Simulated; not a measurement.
# Quasiparticle gap of Na2CaMgP2O8 (P-3m1), part 2 of 3

Aim: the quasiparticle gap of Na2CaMgP2O8 (P-3m1), starting from LDA.

LDA, then G0W0 on it, plane waves, PAW. Known limits of the many-body steps: finite bands, screening cutoff and k mesh; no spin-orbit coupling in G0W0.

So far: The starting structure; Relaxing the structure.

## 3. Bands along the symmetry lines

Level of this step: DFT, LDA, plane waves, PAW.

Levels along a band path and on the mesh show where this functional puts the band edges.

input.yaml

```yaml
crystal:
  lattice:
    - [5.309, 0.0, 0.0]
    - [-2.6545, 4.5977288687, 0.0]
    - [0.0, 0.0, 7.237]
  atoms:
    - { symbol: Na, position: [0.3333333333, 0.6666666667, 0.7042996018] }
    - { symbol: Na, position: [0.6666666667, 0.3333333333, 0.2957003982] }
    - { symbol: Ca, position: [0.0, 0.0, 0.5] }
    - { symbol: Mg, position: [0.0, 0.0, 0.0] }
    - { symbol: P, position: [0.3333333333, 0.6666666667, 0.1970762484] }
    - { symbol: P, position: [0.6666666667, 0.3333333333, 0.8029237516] }
    - { symbol: O, position: [0.3333333333, 0.6666666667, -0.0106699007] }
    - { symbol: O, position: [0.6666666667, 0.3333333333, 1.0106699007] }
    - { symbol: O, position: [0.174395379, 0.825604621, 0.271664958] }
    - { symbol: O, position: [0.174395379, 0.3487907579, 0.271664958] }
    - { symbol: O, position: [0.6512092421, 0.825604621, 0.271664958] }
    - { symbol: O, position: [0.825604621, 0.174395379, 0.728335042] }
    - { symbol: O, position: [0.3487907579, 0.174395379, 0.728335042] }
    - { symbol: O, position: [0.825604621, 0.6512092421, 0.728335042] }
kpoints:
  mp_grid: { grid: [6, 6, 4] }
  band_path:
    path:
      - [[0.0, 0.0, 0.0], [0.5, 0.0, 0.0], [0.33333333, 0.33333333, 0.0], [0.0, 0.0, 0.0], [0.0, 0.0, 0.5], [0.5, 0.0, 0.5], [0.33333333, 0.33333333, 0.5], [0.0, 0.0, 0.5]]
      - [[0.5, 0.0, 0.5], [0.5, 0.0, 0.0]]
      - [[0.33333333, 0.33333333, 0.5], [0.33333333, 0.33333333, 0.0]]
    npoints: 10
hamiltonian:
  xc: lda
scf:
  occupations: { method: fermi_dirac, width: 0.02 }
  n_extra_bands: 8
output:
  eigenvalues: true
  forces: true
  stress: true
  write_density: true
  write_potential: true
  elf: true
  volumetric_format: npy
```

Started as:

```sh
dft run input.yaml --threads 3 --pin off --max-ram 92160MiB --backend cuda --events-out ev --progress --plain --runs-dir out --devices 1 --max-vram 13GiB  # rebuilt from the run's record
```

Numbers of over 12 decimals in the logs are rounded to 6 here.

The log of the run:

```text
[...]
GPUs: using 1 of 1 available (devices: 1).
[...]
GPU FFT provider: cuFFT
GPU libraries: cuBLAS 13.8.2, cuFFT 12.4.0, cuSOLVER 12.3.4
Crystal: 14 atoms, lattice volume = 176.650 Å³
Basis set: ecut = 420 eV, 3439 PW (Γ)
Bands: 56, of which v1, the nominal top of the filled ones, is band 48 counted from 1 (47 counted from 0)
Symmetry: 12 space group operations
[...]
k-points: 24 of 144
[...]
GPU buffer pool allocated for 64800 grid points (all kernels)
[...]
SCF iter   1: F=—  HF=-12515.358989 eV  |F-HF|=—  |Δ(HF+E_count)|=         —  Δρ=1.39e-2  dr2=2.95e-1  ethr=1.77e-3  ⟨swp⟩=11.1  Hψ=7227  notcnv=0  defer=4
[...]
SCF iter   8: F=-12515.265073 eV  HF=-12515.265073 eV  |F-HF|=1.92e-9  |Δ(HF+E_count)|=   3.16e-9  Δρ=3.05e-6  dr2=1.82e-8  ethr=1.04e-10  ⟨swp⟩=20.5  Hψ=10893  notcnv=0
SCF 1 converged in 8 iterations: F = -12515.265073 eV  dr2 = 1.82e-8
[...]
NSCF: frozen V_eff on 93 k-points
SCF converged after 8 iterations
Free energy (F): -12515.265073 eV
[...]
Internal energy: -12515.265073 eV  (E = F + TS)
E sigma→0 (E₀):  -12515.265073 eV
Fermi energy:    5.933401 eV
[...]
--- Forces (eV/Å), atoms counted from 1 ---
  atom   1  Na    -0.00000000    -0.00000000    -0.00401327
  atom   2  Na     0.00000000     0.00000000     0.00401327
  atom   3  Ca     0.00000000     0.00000000     0.00000000
  atom   4  Mg     0.00000000     0.00000000     0.00000000
  atom   5  P     -0.00000000     0.00000000    -0.00910040
  atom   6  P      0.00000000    -0.00000000     0.00910040
  atom   7  O     -0.00000000    -0.00000000    -0.01977349
  atom   8  O      0.00000000     0.00000000     0.01977349
  atom   9  O      0.00291528    -0.00168314     0.00888967
  atom  10  O      0.00000000     0.00336627     0.00888967
  atom  11  O     -0.00291528    -0.00168314     0.00888967
  atom  12  O     -0.00291528     0.00168314    -0.00888967
  atom  13  O      0.00291528     0.00168314    -0.00888967
  atom  14  O      0.00000000    -0.00336627    -0.00888967
  max |Σ_I F_I| component: 2.07e-17 eV/Å
--- Stress (GPa, compression-positive) ---
       -4.070440       0.000000      -0.000000
       -0.000000      -4.070440      -0.000000
       -0.000000      -0.000000      -8.780644
  P = ⅓ Tr σ = -5.6405 GPa (-56.405 kbar)
--- Band table (eV; the first three rows and the last of 24) ---
  k-point 0: bands = [... 44 lower, 4.2920, 4.3518, 4.3537, 4.3537, 7.4214, 9.7488, 10.6868, 10.6868, ... 4 higher]
  k-point 1: bands = [... 44 lower, 4.2974, 4.3325, 4.3325, 4.3463, 7.7740, 9.3967, 10.6096, 10.6096, ... 4 higher]
  k-point 2: bands = [... 44 lower, 4.3045, 4.3120, 4.3120, 4.3395, 8.4520, 8.7163, 10.5365, 10.5365, ... 4 higher]
  k-point 23: bands = [... 44 lower, 4.0214, 4.0286, 4.0286, 4.1003, 9.7086, 10.1246, 10.1246, 10.8678, ... 4 higher]
```

Elapsed: 13 s, on 1 × NVIDIA H100 80GB HBM3 (shared by 6 runs) with 3 threads of AMD EPYC 7R13 (Zen 3), shared host; peak memory 1 GiB; 11 s of CPU time.

The column dr2 measures how far the density is from self-consistency, as an energy; F and HF (Harris–Foulkes) agree once it is small.

This step gave:

- pressure: -5.641 GPa
- filled bands: 48
- gap: 3.028 eV
- valence top at: k = (0.150, 0.000, 0.000)
- conduction bottom at: Γ
- least direct gap: 3.068 eV

Over mesh and path the gap is 3.028 eV, from k = (0.150, 0.000, 0.000) to k = Γ. The least direct gap found is 3.068 eV, at k = Γ. The pressure in this cell is -6 GPa; the cell is kept.

The electronic bands at the labelled points (eV, zero at the top of the highest nominally filled band):

| point | band 45 | band 46 | band 47 | band 48 | band 49 | band 50 | band 51 | band 52 |
| --- | --- | --- | --- | --- | --- | --- | --- | --- |
| Γ | -0.10 | -0.04 | -0.04 | -0.04 | 3.03 | 5.36 | 6.29 | 6.29 |
| halfway | -0.39 | -0.28 | -0.25 | -0.02 | 3.72 | 5.69 | 5.98 | 6.60 |
| M | -0.62 | -0.38 | -0.23 | -0.07 | 4.73 | 5.52 | 5.86 | 6.91 |
| halfway | -0.53 | -0.32 | -0.29 | -0.12 | 4.83 | 5.59 | 5.84 | 6.89 |
| K | -0.57 | -0.28 | -0.28 | -0.17 | 5.00 | 5.71 | 5.71 | 6.85 |
| halfway | -0.44 | -0.33 | -0.26 | -0.05 | 3.90 | 5.76 | 5.95 | 6.65 |
| Γ | -0.10 | -0.04 | -0.04 | -0.04 | 3.03 | 5.36 | 6.29 | 6.29 |
| halfway | -0.10 | -0.06 | -0.06 | -0.05 | 3.38 | 5.00 | 6.22 | 6.22 |
| A | -0.09 | -0.08 | -0.08 | -0.05 | 4.06 | 4.32 | 6.14 | 6.14 |
| halfway | -0.41 | -0.25 | -0.17 | -0.06 | 4.60 | 4.72 | 5.91 | 6.51 |
| L | -0.52 | -0.37 | -0.22 | -0.08 | 5.22 | 5.38 | 5.82 | 6.62 |
| halfway | -0.46 | -0.37 | -0.31 | -0.16 | 5.26 | 5.51 | 5.79 | 6.60 |
| H | -0.37 | -0.36 | -0.36 | -0.29 | 5.32 | 5.73 | 5.73 | 6.47 |
| halfway | -0.46 | -0.34 | -0.16 | -0.11 | 4.74 | 4.85 | 5.87 | 6.60 |
| A | -0.09 | -0.08 | -0.08 | -0.05 | 4.06 | 4.32 | 6.14 | 6.14 |
| jump to L | -0.52 | -0.37 | -0.22 | -0.08 | 5.22 | 5.38 | 5.82 | 6.62 |
| halfway | -0.57 | -0.38 | -0.23 | -0.07 | 4.89 | 5.56 | 5.80 | 6.77 |
| M | -0.62 | -0.38 | -0.23 | -0.07 | 4.73 | 5.52 | 5.86 | 6.91 |
| jump to H | -0.37 | -0.36 | -0.36 | -0.29 | 5.32 | 5.73 | 5.73 | 6.47 |
| halfway | -0.49 | -0.32 | -0.32 | -0.21 | 5.14 | 5.72 | 5.72 | 6.68 |
| K | -0.57 | -0.28 | -0.28 | -0.17 | 5.00 | 5.71 | 5.71 | 6.85 |

ELF in the ac plane at fractional y = 0.333, with atoms of Na and P and O within 0.2 Å of it. It is the smooth field of the valence electrons, not physical close to the nuclei.

Values, 20 rows by 15 columns, each cell a mean:
```
0.03 0.05 0.08 0.07 0.04 0.03 0.13 0.46 0.74 0.70 0.61 0.75 0.65 0.30 0.06
0.04 0.04 0.04 0.04 0.03 0.05 0.09 0.26 0.59 0.79 0.81 0.73 0.44 0.16 0.07
0.17 0.06 0.03 0.04 0.10 0.21 0.25 0.29 0.35 0.33 0.33 0.34 0.33 0.26 0.24
0.47 0.19 0.04 0.08 0.32 0.54 0.57 0.57 0.40 0.03 0.00 0.16 0.53 0.57 0.57
0.68 0.33 0.06 0.13 0.52 0.73 0.74 0.73 0.61 0.13 0.03 0.36 0.70 0.73 0.75
0.73 0.37 0.07 0.15 0.58 0.78 0.77 0.70 0.60 0.34 0.21 0.47 0.65 0.73 0.79
0.66 0.31 0.06 0.12 0.50 0.72 0.71 0.58 0.40 0.28 0.25 0.32 0.48 0.65 0.74
0.43 0.15 0.03 0.06 0.27 0.53 0.55 0.40 0.21 0.13 0.12 0.15 0.29 0.48 0.57
0.12 0.04 0.01 0.02 0.06 0.19 0.26 0.20 0.10 0.05 0.05 0.07 0.14 0.24 0.24
0.02 0.02 0.02 0.02 0.02 0.03 0.05 0.05 0.03 0.01 0.01 0.02 0.04 0.06 0.04
0.08 0.14 0.17 0.16 0.12 0.05 0.02 0.01 0.01 0.02 0.03 0.01 0.01 0.01 0.03
0.39 0.55 0.62 0.60 0.50 0.27 0.06 0.01 0.10 0.31 0.37 0.22 0.04 0.02 0.13
0.69 0.81 0.84 0.84 0.78 0.54 0.12 0.05 0.39 0.60 0.59 0.56 0.20 0.03 0.29
0.79 0.82 0.67 0.74 0.84 0.66 0.16 0.10 0.53 0.44 0.27 0.56 0.34 0.04 0.38
0.79 0.77 0.46 0.60 0.83 0.66 0.17 0.08 0.48 0.52 0.40 0.57 0.28 0.04 0.39
0.69 0.80 0.74 0.77 0.78 0.53 0.12 0.02 0.17 0.40 0.44 0.32 0.08 0.03 0.28
0.42 0.63 0.70 0.68 0.56 0.26 0.05 0.05 0.12 0.16 0.17 0.14 0.09 0.04 0.10
0.12 0.25 0.31 0.29 0.20 0.06 0.06 0.31 0.62 0.72 0.73 0.69 0.50 0.16 0.04
0.04 0.06 0.08 0.08 0.05 0.03 0.15 0.58 0.82 0.80 0.74 0.83 0.76 0.38 0.05
0.03 0.05 0.07 0.07 0.04 0.03 0.20 0.63 0.81 0.59 0.35 0.74 0.77 0.44 0.08
```
Columns run along a (5.3 Å), rows up along c (7.2 Å). Atoms in or near the plane, at fractional coordinates: Na at (0.67, 0.30), P at (0.67, 0.80), O at (0.67, 0.01), O at (0.17, 0.27).

Electrostatic potential energy in the ac plane at fractional y = 0.333, with atoms of Na and P and O within 0.2 Å of it. With pseudopotentials it is smooth inside the atoms' cores, unlike the true potential.

Ten even steps from '0' (-54 eV) to '9' (11 eV), each cell a mean:
```
999999997325999
999999998546899
999999985102799
999999973000589
999999874001689
999999887435889
999999999888999
999999999999999
999999999999999
999999999999999
999999999999999
999999998888999
987799997436899
952379985002799
941269996103899
964489998657999
998899999999999
999999999889999
999999998436999
999999996203899
```
Columns run along a (5.3 Å; values clipped at the 3rd and 97th percentile), rows up along c (7.2 Å). Atoms in or near the plane, at fractional coordinates: Na at (0.67, 0.30), P at (0.67, 0.80), O at (0.67, 0.01), O at (0.17, 0.27).

(Part 2 of 3 ends here.)

[Paths, hosts, dates, memory and timing lines, banners, echoed tables and standing remarks are left out of the program output.]

[Logs are printed without paths, hosts, clocks, repeated set-up lines and the standing remarks that a program may print on its own settings, such as how far it seeks lower states.]

[Runs of the session that timed out or met a known fault of the program may be left out.]

[Cells called generated may have been cut or substituted from an entry of the Crystallography Open Database or the Materials Project.]

[Hosts, paths, dates, database ids (printed as entryN), source tags and the programs' standing remarks are cut or masked in the printed files.]

[Where an RPA ε∞ is given, it is that of the G0W0 mesh and is not shown converged in it. Names of k-points follow the symmetry that the program found, which can be lower than the space group named. Band edges on a path are those of the sampled points; other points can move an edge, and change direct to indirect where valleys lie close.]

[Hybrid gaps are those of their k-mesh and are not shown converged in it.]
